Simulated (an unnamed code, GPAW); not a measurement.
# Optical response of a layer of NiS2 (model structure)

Wanted: the polarisability per area and the absorbance of a NiS2 (model structure) sheet. The structure is a model built here, which may or may not match a known phase. The cell is first relaxed with the unnamed code.

Method: DFT, RPBE, plane-wave PAW (GPAW data sets), scalar-relativistic, RPA, optical limit, in GPAW 26.7.0.

Report form: the programs' logs are mostly left out.

## (1) Starting point

The cell holds 3 atoms: 1 Ni and 2 S. Cell: a = 3.573 Å, b = 3.573 Å, c = 28.647 Å, α = 90.0°, β = 90.0°, γ = 60.0°. All O replaced by S in a single layer of NiO2. Vacuum lies along c. The height across the vacuum is the one that the program set for its solve, not the one typed.

## (2) Relaxation

The structure was built or cut out here, so it is relaxed before any spectrum is computed.

This step: DFT, RPBE, plane-wave PAW, default files, scalar-relativistic, relaxation (unnamed code).

Contents of input.yaml:

```yaml
crystal:
  lattice:
    - [3.5732378597, 0.0, 0.0]
    - [1.7866189298, 3.0945147603, 0.0]
    - [0.0, 0.0, 17.90212731]
  atoms:
    - { symbol: Ni, position: [0.3333333333, 0.3333333333, 0.5], spin: 1.0 }
    - { symbol: S, position: [0.0, 0.0, 0.5676938] }
    - { symbol: S, position: [0.6666666667, 0.6666666667, 0.4323062] }
  periodic: [true, true, false]
magnetization:
  spin_polarized: true
kpoints:
  mp_grid: { grid: [7, 7, 1] }
scf:
  occupations: { method: fermi_dirac, width: 0.05 }
hamiltonian:
  xc: rpbe
output:
  forces: true
  stress: true
  write_density: true
  write_potential: true
  elf: true
  volumetric_format: npy
relax:
  f_tol: 0.02
  max_steps: 50
  cell: {}
```

Command:

```
> dft run input.yaml --threads 1 --pin off --max-ram 4096MiB --backend cpu --events-out ev --progress --plain --runs-dir out
```

Elapsed: 58 s, on 1 thread of Arm Neoverse V1, shared host; peak memory 0.54 GiB.

With the open boundary the program solves in a cell lengthened to 28.6 Å along the normal; volumes below are of that cell.

Relaxation path:

| step | energy less that of the first step (eV) | largest force component (eV/Å) | volume (Å³) |
| --- | --- | --- | --- |
| 1 | 0.0000 | 1.0154 | 316.77 |
| 2 | -0.2373 | 0.3549 | 301.33 |
| 3 | -0.3000 | 0.2185 | 279.08 |
| 4 | -0.3077 | 0.0293 | 284.02 |
| 5 | -0.3078 | 0.0000 | 283.48 |
| 6* | -0.3067 | 0.0001 | 283.48 |

Relaxation steps marked * repeat the geometry before them on a plane-wave basis chosen anew for their cell, so energy and pressure can jump there.

The run keeps the 12 symmetry operations that it works with, so distortions that break them were not tested.

| cell as run | before | after | change |
| --- | --- | --- | --- |
| a (Å) | 3.573 | 3.380 | -5.4 % |
| b (Å) | 3.573 | 3.380 | -5.4 % |

The atoms that moved most (Å, along periodic axes as changes of fractional coordinates times the final cell, across vacuum about the mean position):

| atom | dx | dy | dz | length |
| --- | --- | --- | --- | --- |
| S2 | 0.000 | 0.000 | -0.037 | 0.037 |
| S3 | 0.000 | 0.000 | 0.037 | 0.037 |

Final coordinates:

```
Ni S
1.0
     3.38026    0.00000    0.00000
     1.69013    2.92739    0.00000
     0.00000    0.00000   28.64745
Ni S
1 2
Direct
  0.33333 0.33333 0.31246
  0.00000 0.00000 0.35348
  0.66667 0.66667 0.27143
```

The relaxation ends with a largest force component of 8.2e-5 eV/Å. No moment survives the cycle: this start ends non-magnetic.

## (3) Ground state

The self-consistent density comes first; it also tells whether there is a gap, which decides the occupations and the need for a Drude term.

This step: DFT, RPBE, plane-wave PAW (GPAW data sets), scalar-relativistic, ground state (GPAW 26.7.0).

The cell differs from the one that the last finished run ended in (c 28.647 → 17.902 Å).

Contents of gs.py:

```python
from ase import Atoms
from ase.dft.bandgap import bandgap
from gpaw import GPAW, PW, FermiDirac

atoms = Atoms(['Ni', 'S', 'S'],
              cell=[[3.380258350292, 0.000000000029, 0.000000000000],
                    [1.690129175121, 2.927389602722, 0.000000000000],
                    [0.000000000000, 0.000000000000, 17.902127310000]],
              scaled_positions=[[0.333333333333, 0.333333333333, 0.500000000000],
                                [1.000000000000, 1.000000000000, 0.565642672700],
                                [0.666666666667, 0.666666666667, 0.434357327300]],
              pbc=[True, True, False])
atoms.set_initial_magnetic_moments([1.0, 0.0, 0.0])
atoms.calc = GPAW(mode=PW(500), xc='RPBE', kpts={'size': (8, 8, 1), 'gamma': True},
                  occupations=FermiDirac(0.05), maxiter=150, txt='gs.txt')
print('energy (eV)', atoms.get_potential_energy())
print('Fermi level (eV)', atoms.calc.get_fermi_level())
print('valence electrons', atoms.calc.get_number_of_electrons())
print('gap (eV)', bandgap(atoms.calc, output=None)[0])
print('direct gap (eV)', bandgap(atoms.calc, direct=True, output=None)[0])
print('moments', atoms.get_magnetic_moments().round(3).tolist())
atoms.calc.write('gs.gpw')
```

Command:

```
> OMP_NUM_THREADS=1 python gs.py
```

Numbers from this step:

```
energy                 : -15.03 eV
Fermi energy           : -2.192 eV
gap on the k-mesh      : 0.7040 eV
direct gap on the mesh : 1.105 eV
electrons              : 28
```

There is a gap, 0.70 eV on this mesh (points off the mesh can give less), so no carriers' term is needed.

## (4) Bands for the response

The response needs many more empty bands than the density does.

This step: DFT, RPBE, plane-wave PAW (GPAW data sets), scalar-relativistic, bands at fixed density (GPAW 26.7.0).

Contents of nscf.py:

```python
from ase.dft.bandgap import bandgap
from gpaw import GPAW, FermiDirac

calc = GPAW('gs.gpw').fixed_density(kpts={'size': (24, 24, 1), 'gamma': True}, nbands=53, convergence={'bands': 47},
                                    occupations=FermiDirac(0.001), txt='nscf.txt')
print('gap (eV)', bandgap(calc, output=None)[0])
print('direct gap (eV)', bandgap(calc, direct=True, output=None)[0])
print('top band over the Fermi level (eV)', min(calc.get_eigenvalues(kpt=k)[46] for k in range(len(calc.get_ibz_k_points()))) - calc.get_fermi_level())
calc.write('full.gpw', mode='all')
```

Command:

```
> OMP_NUM_THREADS=1 python nscf.py
```

Read-outs, printed or worked out from the files:

* gap on the k-mesh: 0.6799 eV
* direct gap on the mesh: 0.9090 eV

## (5) Dielectric function, RPA

Local fields let the induced charge screen the field inside the cell, which as a rule lowers ε, most along directions where the density is uneven.

This step: DFT, RPBE, plane-wave PAW (GPAW data sets), scalar-relativistic, RPA, optical limit (GPAW 26.7.0).

Contents of df.py:

```python
from gpaw.response.df import DielectricFunction

df = DielectricFunction('full.gpw', frequencies={'type': 'nonlinear', 'domega0': 0.03, 'omega2': 8},
                        ecut=30,
                        eta=0.2,
                        nbands=47,
                        truncation='2D',
                        txt='df.txt')
for direction in ['x', 'z']:
    df.get_polarizability(xc='RPA', direction=direction, filename=f'df_{direction}.csv')
```

Command:

```
> OMP_NUM_THREADS=1 python df.py
```

Numbers from this step:

```
static polarisability along x : 10.57 Å
strongest absorbance peak     : 1.453 eV
peak absorbance               : 10.29 %
```

Values under the direct gap are tails of Lorentzian lines. Table of absorbance of the free sheet, E ∥ x by photon energy; read off at these points:

photon energy (eV), absorbance of the free sheet, E ∥ x (%) and a bar:
```
     0.00        0.0 
     0.50        0.4 #
     1.00        5.5 ################
     1.50       10.2 ##############################
     2.00        9.0 ##########################
     2.50        7.6 ######################
     3.00        7.9 #######################
     3.50        6.9 ####################
     4.00        6.0 ##################
     4.50        3.8 ###########
     5.00        4.0 ############
     5.50        4.9 ##############
     6.00        3.9 ############
     6.50        2.9 #########
     7.00        5.1 ###############
     7.50        6.7 ####################
     8.00        8.6 #########################
     8.21        9.1 ###########################
     8.50        8.5 #########################
     9.00        6.8 ####################
     9.50        7.3 #####################
    10.00        7.2 #####################
    10.50        7.6 ######################
    11.00        8.8 ##########################
    11.50        9.2 ###########################
    11.87        9.6 ############################
    12.00        9.3 ###########################
    12.50        7.8 #######################
    13.00        6.4 ###################
    13.50        5.3 ################
    14.00        5.1 ###############
    14.50        5.0 ###############
    15.00        5.2 ###############
    15.50        5.1 ###############
    16.00        4.8 ##############
    16.50        4.8 ##############
    17.00        5.0 ###############
    17.50        4.1 ############
    18.00        3.7 ###########
    18.50        3.5 ##########
```

Values under the direct gap are tails of Lorentzian lines. Im polarisability per area against photon energy; read off at these points:

| photon energy (eV) | E ∥ x (Å) | E ∥ z (Å) |
| --- | --- | --- |
| 0.0 | 0 | 0 |
| 1.0 | 9.21 | 0.00533 |
| 1.3 | 13.1 | 0.0124 |
| 2.0 | 7.79 | 0.0493 |
| 3.0 | 4.53 | 0.0534 |
| 4.0 | 2.50 | 0.0175 |
| 5.0 | 1.32 | 0.0293 |
| 6.0 | 1.08 | 0.103 |
| 7.0 | 1.20 | 0.112 |
| 8.0 | 1.84 | 0.146 |
| 8.1 | 1.92 | 0.146 |
| 9.0 | 1.28 | 0.0940 |
| 10.0 | 1.22 | 0.0907 |
| 11.0 | 1.38 | 0.127 |
| 12.0 | 1.35 | 0.142 |
| 13.0 | 0.829 | 0.174 |
| 14.0 | 0.604 | 0.193 |
| 15.0 | 0.577 | 0.174 |
| 16.0 | 0.495 | 0.215 |
| 17.0 | 0.484 | 0.233 |
| 18.0 | 0.340 | 0.328 |

Table of Re polarisability per area by photon energy:

| photon energy (eV) | E ∥ x (Å) | E ∥ z (Å) |
| --- | --- | --- |
| 0 | 10.6 | 0.353 |
| 1 | 13.2 | 0.362 |
| 2 | -0.458 | 0.350 |
| 3 | -0.955 | 0.346 |
| 4 | -1.39 | 0.340 |
| 5 | -0.238 | 0.375 |
| 6 | -0.377 | 0.379 |
| 7 | 0.659 | 0.403 |
| 8 | 0.333 | 0.340 |
| 9 | -0.286 | 0.313 |
| 10 | -0.208 | 0.359 |
| 11 | -0.245 | 0.378 |
| 12 | -0.687 | 0.369 |
| 13 | -0.810 | 0.382 |
| 14 | -0.624 | 0.368 |
| 15 | -0.522 | 0.378 |
| 16 | -0.519 | 0.416 |
| 17 | -0.528 | 0.432 |
| 18 | -0.505 | 0.484 |

## (6) Results

```json
{
 "static polarisability along x": "10.6 Å",
 "strongest absorbance peak": "1.45 eV",
 "peak absorbance": "10.3 %"
}
```

In words: At this level (RPBE, RPA) the NiS2 sheet has a static in-plane polarisability of 10.57 Å and absorbs 8.2 % of green light at normal incidence. In the base run the highest peak of the absorbance is 10.3 % of normally incident light, at 1.45 eV (E ∥ x, up to 19 eV). On the mesh the gap is 0.68 eV and the least direct gap 0.91 eV, so on this mesh the band edges lie at different points. Excitons and phonon-assisted transitions are missing; RPBE gaps are as a rule too small, which pulls the onset down and the polarisability up. The magnetic state comes from one start and need not be the lowest. The sum runs over mesh points, so small or evenly spaced maxima can still be ripples of the mesh. The curves end at 19 eV, about where the summed bands run out. GPAW gives the polarisability directly, with the Coulomb interaction cut off across the sheet. In this version of GPAW the matrix elements of the optical limit are incomplete, which can lower ε − 1 by up to a tenth where first-row anions or d states rule, and shift it by more in d metals.

[Machine, clock and banner lines and Python warnings are left out of the logs.]

[Logs are printed without paths, hosts, clocks, repeated set-up lines and the standing remarks that a program may print on its own settings, such as how far it seeks lower states.]

[Hosts, paths, dates, database ids (printed as entryN), source tags and the programs' standing remarks are cut or masked in the printed files.]
